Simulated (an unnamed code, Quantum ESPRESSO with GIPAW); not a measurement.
# C_Q, η_Q and the second-order shift of 35Cl in CaClF (Rorisite)

A plane-wave PAW calculation (PBE, the unnamed code) gives this electric field gradient, in 10²¹ V/m² and Cartesian axes, at one Cl site of CaClF (Rorisite) (atom 3; bound to Ca5; site symmetry 4mm):

```
      0.9836        0.0000        0.0000
      0.0000        0.9836        0.0000
      0.0000        0.0000       -1.9672
```

35Cl has spin 3/2, Q = -0.08112 barn and |γ|/2π = 4.1765 MHz/T. The cell is the P4/nmm form of a database entry, atoms relaxed, static and at 0 K. 

**Task.** Find C_Q, η_Q and ν_Q, and the shift and width of the central transition under fast MAS at 14.1 T and 20 T.

1. The tensor is symmetric and traceless. Its eigenvalues, ordered by size, are V_xx = 0.9836, V_yy = 0.9836 and V_zz = -1.9672.

2. η_Q = (V_xx − V_yy)/V_zz = 0.000.

3. C_Q = eQV_zz/h. One unit of 10²¹ V/m² with one barn gives 24.18 MHz, so C_Q = 24.18 × −0.08112 × −1.9672 = 3.859 MHz. A spectrum shows its size, not its sign.

4. ν_Q = 3C_Q/[2I(2I−1)] = 1.929 MHz in size, and P_Q = |C_Q|√(1 + η²/3) = 3.859 MHz.

5. The resonances lie at ν0 = 58.89 and 83.53 MHz, so ν_Q/ν0 is 0.033 at most and second order holds. The centre of gravity moves by δ_Q = −(3/40)(P_Q/ν0)² F × 10⁶ ppm, with F = [I(I+1) − 3/4]/[I²(2I−1)²] = 0.3333: -107 ppm at 14.1 T and -53.3 ppm at 20 T.

6. Summing the second-order term over orientations gives a full width of 230 ppm (14 kHz) and 114 ppm (9.5 kHz). In ppm both fall as 1/B²: (14.1/20)² = 0.497. The spinning rate must pass the static width for this shape to show cleanly.

Cost of the run (unnamed code, SCF and fields at the nuclei, PBE, CaClF, 6 atoms, k-mesh 5×5×3, cutoff 420 eV): 1.2 s of wall time on 2 threads of Arm Neoverse V2, shared host.

[Banner, clock, file and message-heading lines were taken out of the pw.x and gipaw.x logs.]

[Logs are printed without paths, hosts, clocks, repeated set-up lines and the standing remarks that a program may print on its own settings, such as how far it seeks lower states.]

[Hosts, paths, dates, database ids (printed as entryN), source tags and the programs' standing remarks are cut or masked in the printed files.]

[This study's Quantum ESPRESSO runs used a patched development version (8.0dev).]
